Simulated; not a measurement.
# C_i (8-fold void) (0) in a 54-atom cell of CaC2 (C2/m), part 2 of 2

Wanted: the geometry of C_i (8-fold void) at charge 0 in CaC2 (C2/m), and the states that it brings. We take a cell of 54 host atoms with 1 C put in.

Plane-wave PAW DFT, PBEsol; relaxation and single points of a defect supercell.

So far. Step 2 (Geometry, PBEsol): Among the atoms that came to bonding distance: C3–C55 1.72 Å (from 2.31); C10–C55 1.69 Å (from 2.30); C33–C55 1.72 Å (from 2.31).

## Step 3: Single point on the relaxed structure

Level of this step: plane-wave PAW DFT, PBEsol; single point of a neutral defect supercell on the structure relaxed with PBEsol.

This run also reports how far each state near the gap is spread.

q0.point/input.yaml

```yaml
crystal:
  checkpoint: "../q0.relax.run"
  host: checkpoint
basis:
  ecutwfc: 420
  xc_grid: 2
hamiltonian:
  xc: pbesol
kpoints:
  mp_grid: { grid: [1, 1, 1], shift: [0.25, 0.25, 0.25] }
scf:
  occupations: { method: fixed }
  max_iter: 80
output:
  forces: true
  eigenvalues: true
  charged_corrections:
    epsilon: [[4.32, 0.0, -0.05], [0.0, 3.7, 0.0], [-0.05, 0.0, 4.23]]
    static_epsilon: [[8.89, 0.0, 0.78], [0.0, 9.15, 0.0], [0.78, 0.0, 9.66]]
    defect_position: [0.194618, 0.861285, 0.385012]
  eigenstates: { localisation: true }
  populations: true
  band_densities: [{ bands: [v1, v1] }, { bands: [c1, c1] }]
  write_density: true
  write_potential: true
  volumetric_format: npy
checkpoint:
  read: "../q0.relax.run"
  write: "../q0.point.run"
  compress: false
  write_wavefunctions: false
  write_every: 100000
```

Launch:

```sh
> dft run input.yaml --threads 2 --pin off --max-ram 3768MiB --backend cpu --events-out ev --progress --plain --runs-dir out
```

Numbers of over 12 decimals in the logs are rounded to 6 here.

The program printed:

```text
[...]
crystal.checkpoint: the structure is that of <dir>, a `relax` run, at its step 15: its result, under pbesol at a charge of 0 e; 55 atoms read, 0 with a starting moment; crystal.structure_sha256 for this input is
[...]
Crystal: 55 atoms, lattice volume = 844.891 Å³
Basis set: ecut = 420 eV, 16489 PW (Γ), exchange–correlation on 162×162×100 points (8 copies of the dense FFT grid, shifted against one another)
Bands: 219, of which v1, the nominal top of the filled ones, is band 164 counted from 1 (163 counted from 0)
Symmetry: 1 space group operations
[...]
k-points: 1
[...]
SCF iter   1: F=—  HF=-41406.656825 eV  |F-HF|=—  |Δ(HF+E_count)|=         —  Δρ=8.85e-7  dr2=5.84e-9  ethr=5.62e-12  ⟨swp⟩=3.0  Hψ=525  notcnv=0
[...]
SCF iter   2: F=-41406.656825 eV  HF=-41406.656825 eV  |F-HF|=1.12e-9  |Δ(HF+E_count)|=   1.75e-9  Δρ=5.27e-7  dr2=2.24e-9  ethr=1.78e-12  ⟨swp⟩=7.0  Hψ=982  notcnv=0
SCF 1 converged in 2 iterations: F = -41406.656825 eV  dr2 = 2.24e-9
[...]
SCF converged after 2 iterations
Free energy (F): -41406.656825 eV
[...]
Internal energy: -41406.656825 eV  (E = F + TS)
E sigma→0 (E₀):  -41406.656825 eV
Fermi energy:    6.050039 eV
[...]
--- Forces (eV/Å), atoms counted from 1 ---
  atom   1  Ca     0.00187224    -0.00240342     0.00003090
  atom   2  Ca    -0.00517091     0.00358308    -0.00653785
  atom   3  C      0.00154735    -0.00177350     0.00081923
  [... 6 atoms left out ...]
  atom  10  C      0.00308037    -0.00181971    -0.00031870
  [... 3 atoms left out ...]
  atom  14  Ca     0.00234894    -0.00155372     0.00335018
  [... 1 atom left out ...]
  atom  16  C      0.00151677     0.00075952     0.00536918
  atom  17  C      0.00201959     0.00029828    -0.00078240
  [... 14 atoms left out ...]
  atom  32  Ca    -0.00542703    -0.00385597    -0.00465154
  atom  33  C      0.00014230     0.00243648    -0.00070340
  [... 18 atoms left out ...]
  atom  52  C      0.00000620     0.00214753    -0.00366749
  [... 2 atoms left out ...]
  atom  55  C     -0.00354143    -0.00001418     0.00160083
  max |Σ_I F_I| component: 1.15e-5 eV/Å
--- Band table (eV) ---
[...]
--- Löwdin populations: 55 sites ---
  site symbol       q [e]
     0     Ca      8.3821
     1     Ca      8.3676
     2      C      4.5167
  [... 6 atoms left out ...]
     9      C      4.5211
  [... 3 atoms left out ...]
    13     Ca      8.3775
  [... 1 atom left out ...]
    15      C      4.6574
    16      C      4.7063
  [... 14 atoms left out ...]
    31     Ca      8.3677
    32      C      4.5166
  [... 18 atoms left out ...]
    51      C      4.5209
  [... 2 atoms left out ...]
    54      C      4.4444
  spilling = 0.013802 (of n_electrons = 328.000000)
--- Band densities, each state counted as filled ---
  window                                       electrons  max residual (eV)  cut levels
  bands: [v1, v1]                               2.000000             2.9e-9           0
  bands: [c1, c1]                               2.000000             1.1e-5           0
```

The job ended after 15 s (2 threads of Arm Neoverse V2, shared host; peak memory 1.2 GiB; 29 s of CPU time).

States next to the filling edge at the first k-point, on the run's own zero (eigenstates.tsv). The participation number counts the atoms that a state is spread over, of 55; bands count from 0.

```tsv
spin	band	energy (eV)	occupation	participation	largest share on	share
both	158	4.421	2.00	20.3	C48	0.10
both	159	4.513	2.00	16.9	C6	0.11
both	160	4.547	2.00	27.6	C11	0.06
both	161	4.662	2.00	10.7	C18	0.21
both	162	5.212	2.00	9.4	C55	0.22
both	163	6.050	2.00	6.2	C55	0.36
both	164	7.124	0.00	49.5	C17	0.03
both	165	7.283	0.00	46.0	C45	0.03
both	166	7.624	0.00	48.6	C17	0.03
both	167	7.701	0.00	44.9	C3	0.04
both	168	7.831	0.00	47.3	C17	0.04
```

Under PBEsol at one point at (¼, ¼, ¼), the highest filled state is spread over 6 of 55 atoms, and the lowest empty one, 1.07 eV above it, is spread over 50 of 55 atoms.

Valence electrons by atom (Löwdin), nearest atoms first, with the excess over far atoms of the same element, which can also hold differences between inequivalent host sites (the log counts sites from 0):

```tsv
atom	distance from the centre (Å)	electrons	excess
C55	0.52	4.444	-0.248
C10	1.95	4.521	-0.171
C52	1.96	4.521	-0.171
C33	1.99	4.517	-0.175
C3	1.99	4.517	-0.175
Ca32	2.26	8.368	-0.016
Ca2	2.27	8.368	-0.016
C16	2.55	4.657	-0.035
```

Smooth density of the highest filled band in the ab plane at fractional z = 0.385, through the centre, with atoms of C within 0.45 Å of it.

Values in Å⁻³, 13 rows by 16 columns, each cell a mean:
```
0.07 0.01 0.08 0.04 0.01 0.02 0.00 0.00 0.00 0.00 0.00 0.00 0.00 0.00 0.00 0.01
0.03 0.02 0.31 0.45 0.06 0.00 0.00 0.00 0.00 0.00 0.00 0.00 0.00 0.00 0.00 0.00
0.00 0.00 0.02 0.20 0.08 0.01 0.00 0.00 0.00 0.00 0.00 0.00 0.00 0.00 0.00 0.00
0.00 0.00 0.00 0.03 0.05 0.01 0.01 0.00 0.00 0.00 0.00 0.00 0.00 0.00 0.00 0.00
0.00 0.00 0.00 0.01 0.04 0.02 0.01 0.00 0.00 0.00 0.00 0.00 0.00 0.00 0.00 0.00
0.00 0.00 0.00 0.00 0.00 0.00 0.00 0.00 0.00 0.00 0.00 0.00 0.00 0.00 0.00 0.00
0.00 0.00 0.00 0.00 0.00 0.00 0.00 0.00 0.00 0.00 0.00 0.00 0.00 0.00 0.00 0.00
0.00 0.00 0.00 0.00 0.00 0.00 0.00 0.00 0.00 0.00 0.00 0.00 0.00 0.00 0.00 0.00
0.00 0.00 0.00 0.00 0.00 0.00 0.00 0.00 0.00 0.00 0.00 0.00 0.00 0.00 0.00 0.00
0.00 0.00 0.00 0.00 0.00 0.00 0.00 0.00 0.00 0.00 0.00 0.00 0.00 0.00 0.00 0.00
0.00 0.00 0.00 0.00 0.00 0.00 0.00 0.00 0.00 0.00 0.00 0.00 0.00 0.00 0.00 0.00
0.01 0.00 0.00 0.00 0.00 0.00 0.00 0.00 0.00 0.00 0.00 0.00 0.00 0.00 0.00 0.00
0.01 0.00 0.00 0.00 0.01 0.00 0.00 0.00 0.00 0.00 0.00 0.00 0.00 0.00 0.00 0.01
```
Columns run along a (12.0 Å), rows up along b (12.0 Å). Atoms in or near the plane, at fractional coordinates: C at (0.31, 0.31), C at (0.26, 0.68), C at (0.32, 0.98), C at (0.64, 0.31), C at (0.63, 0.64), C at (0.64, 0.97), C at (0.98, 0.30), C at (0.97, 0.64), C at (0.01, 0.93), C at (0.18, 0.85).

Smooth density of the lowest empty band in the ab plane at fractional z = 0.385, through the centre, with atoms of C within 0.45 Å of it.

Values in units of 1e-3 Å⁻³, 13 rows by 16 columns, each cell a mean:
```
7.5 1.5 0.6 0.2 0.1 0.9 1.5 2.4 3.1 3.3 5.7 2.5 1.0 1.8 1.9 2.1
3.6 3.0 0.5 0.0 0.2 0.3 0.7 1.3 2.0 2.7 2.1 0.5 0.8 1.4 2.7 4.2
1.7 0.2 0.2 1.1 0.4 1.9 1.5 0.4 0.9 1.2 1.9 1.9 0.4 0.8 1.6 2.5
0.3 0.4 0.8 3.6 6.5 0.9 2.9 1.1 0.4 1.4 0.9 2.9 2.8 0.3 0.7 0.8
0.3 1.3 2.9 4.1 4.2 1.5 0.7 1.3 1.5 2.3 6.7 1.2 1.0 0.5 0.1 0.2
0.5 1.0 2.0 2.8 2.4 0.4 0.4 0.9 1.7 2.3 1.2 1.2 0.4 0.1 0.0 0.1
0.8 0.3 0.8 1.3 1.6 1.7 0.6 0.5 1.1 2.0 1.8 0.3 0.1 0.0 0.1 0.4
2.5 3.2 0.4 0.7 1.2 1.4 4.4 1.2 0.4 1.0 1.2 0.5 0.1 0.1 0.7 0.6
1.4 1.9 1.9 1.3 3.9 5.3 1.0 1.4 0.3 0.5 0.2 0.3 1.5 1.1 1.0 5.4
2.8 0.9 1.5 2.8 3.6 2.8 1.1 0.2 0.1 0.0 0.3 0.8 1.4 2.1 2.1 2.9
0.6 0.4 1.0 1.9 3.0 1.9 0.2 0.1 0.0 0.1 0.3 0.3 0.6 1.1 1.6 1.7
1.7 1.5 0.4 1.1 2.0 2.0 0.5 0.0 0.1 0.4 0.7 3.1 1.4 0.4 0.7 1.0
0.8 3.0 1.5 0.4 1.5 0.4 0.5 1.7 0.9 1.5 3.7 1.4 3.4 0.9 0.2 0.8
```
Columns run along a (12.0 Å), rows up along b (12.0 Å). Atoms in or near the plane, at fractional coordinates: C at (0.31, 0.31), C at (0.26, 0.68), C at (0.32, 0.98), C at (0.64, 0.31), C at (0.63, 0.64), C at (0.64, 0.97), C at (0.98, 0.30), C at (0.97, 0.64), C at (0.01, 0.93), C at (0.18, 0.85).

Valence density in the ab plane at fractional z = 0.385, through the centre, with atoms of C within 0.45 Å of it. It is the smooth field of the valence electrons, not physical close to the nuclei.

Ten even steps from '0' (0.0 e/Å³) to '9' (1.7 e/Å³), each cell a mean:
```
4211000025995200000269752000000145
8632221001465210000025752100000138
7654565310111100000001221000000013
2233489731000000000000000000000000
0011246641001100000000001000000000
0000013432101110000000001210000000
0000013554210110001221101111011211
2100002697420000002455310000013554
5210000257521000001488631000002598
6310000012211000000136631000000257
3210000000000000000001221000000012
0000000000000000000000000000000000
0100000000000100000000001000000000
0121000000001121000000001210000000
0111100122111111001121101111001111
2100000246531100001355421000012343
4210000138963100000269742000002587
6310000013663100000026752100000268
3210000000122100000001221000000013
1100000000000000000000000000000000
0000000000000100000000000000000000
0011000000000121000000001110000000
0011100123211111001121111111000000
1000100136753100001355421000000111
```
Columns run along a (12.0 Å), rows up along b (12.0 Å). Atoms in or near the plane, at fractional coordinates: C at (0.31, 0.31), C at (0.26, 0.68), C at (0.32, 0.98), C at (0.64, 0.31), C at (0.63, 0.64), C at (0.64, 0.97), C at (0.98, 0.30), C at (0.97, 0.64), C at (0.01, 0.93), C at (0.18, 0.85).

## Step 4: Outcome

```
charge                                                                 : 0
total moment                                                           : none, the run has no spin polarisation
energy gained in the first finished relaxation of this state as set up : 4.17 eV, from the start as set up
largest displacement from the places given at the start                : 0.52 Å
neighbours of C55                                                      : C 1.69, C 1.69, C 1.72, C 1.72, Ca 2.63, Ca 2.64, Ca 2.68 Å
highest filled state at the first k-point                              : spread over 6 of 55 atoms
lowest empty state at the first k-point                                : 1.07 eV above it, spread over 50 of 55 atoms
```

What this shows: At charge 0 the cell relaxes by 4.17 eV from its start (a figure that depends in part on that start) in its first finished relaxation; after the last one (PBEsol) atoms stand up to 0.52 Å from the places given at the start; at the first k-point the highest filled state is spread over 6 of 55 atoms and the lowest empty one lies 1.07 eV above it. place-levels (PBEsol) holds charge 0 at 0 μB, and puts (+1/0) at 1.74 eV (no change of the lowest state) and (0/−1) at 1.54 eV (no change of the lowest state) above the valence top, with a gap of 2.05 eV. The energy fell by 4.168 eV from the randomly displaced start; against the sites as typed, C55 ends farthest off, by 0.52 Å, once the mean shift is taken out. What this leaves open: one k-point off the zone centre stands for the whole zone; the images are only 7.3 Å apart; PBEsol makes the gap too small and tends to spread out bound carriers.

[Logs are printed without paths, hosts, clocks, repeated set-up lines and the standing remarks that a program may print on its own settings, such as how far it seeks lower states.]

[Hosts, paths, dates, database ids (printed as entryN), source tags and the programs' standing remarks are cut or masked in the printed files.]

[A defect's name tells the site on which it was built; relaxed atoms can leave that site.]

[For some hosts the program warned that the k-mesh of the response run may be too coarse for force constants and the static dielectric constant; such warnings are not shown here.]
